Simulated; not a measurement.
# Calculated records

### Relaxing a frame of liquid aqueous KCl from 333 K (200 atoms)

The cell holds 200 atoms: 62 O, 124 H, 7 K and 7 Cl. Its edges and angles: a = 12.725 Å, b = 12.911 Å, c = 13.128 Å, α = 89.4°, β = 88.9°, γ = 88.4°. 62 H2O, 7 K+, 7 Cl- placed at random, at 1.2 g/cm^3; overlaps pushed apart, then 10 ps at 433 K with Joung-Cheatham ions (J. Phys. Chem. B 112, 9020 (2008)); SPC/E water (Berendsen, Grigera and Straatsma, J. Phys. Chem. 91, 6269 (1987)). Snapshot after 20 ps at 333 K and fixed volume. The density is a measured one.; then relaxed.

| Item | Value |
| --- | --- |
| method | Kohn-Sham DFT, PBEsol, PAW (set soft_2), plane waves |
| program | unnamed code |
| settings of one run | cutoff 420 eV, 1×1×1 k-mesh, fixed occupations, threads 4, repeats 1×1×1 |
| cost | 3 runs, 17 min in all on 4 threads of Intel Xeon Platinum 8259CL at 2.50GHz (Skylake/Cascade Lake), shared host (the runs of this entry) |
| notes | One k-point samples the zone, so gaps and level spacings can miss the band edges. The program’s warnings: xc potential rough in thin density. Between filled and empty levels lie 4.68 eV (at Γ alone); a semilocal functional tends to put such gaps too low. In a disordered cell it changes from sample to sample and from frame to frame. Only the Γ point is sampled, in a cell whose shortest periodic width is 13 Å. |
| energy change in the relaxation | -68.91 meV/atom |
| r.m.s. displacement | 0.98 Å |
| largest displacement | 2.032 Å |
| free energy per atom | -274.0826 eV/atom |
| pressure | -0.005239 GPa |
| r.m.s. force component | 0.00387 eV/Å |
| spacing of highest filled and lowest empty level | 4.684 eV |
| wall time of the 3 DFT runs | 17 min |

Relaxation lowers the energy by 68.9 meV/atom and moves atoms by 0.98 Å r.m.s.; the r.m.s. force component goes from 0.47 to 0.0039 eV/Å, the pressure goes from -2.4 to -0.0052 GPa, and the gap from 3.96 to 4.68 eV. Displacements are taken in the final cell, so they leave out its strain. By the final cutoffs 6 of 162 bonded pairs parted and 8 joined. The cell shrank by 5.1 % in volume.

[Hosts, paths, dates, database ids (printed as entryN), source tags and the programs' standing remarks are cut or masked in the printed files.]
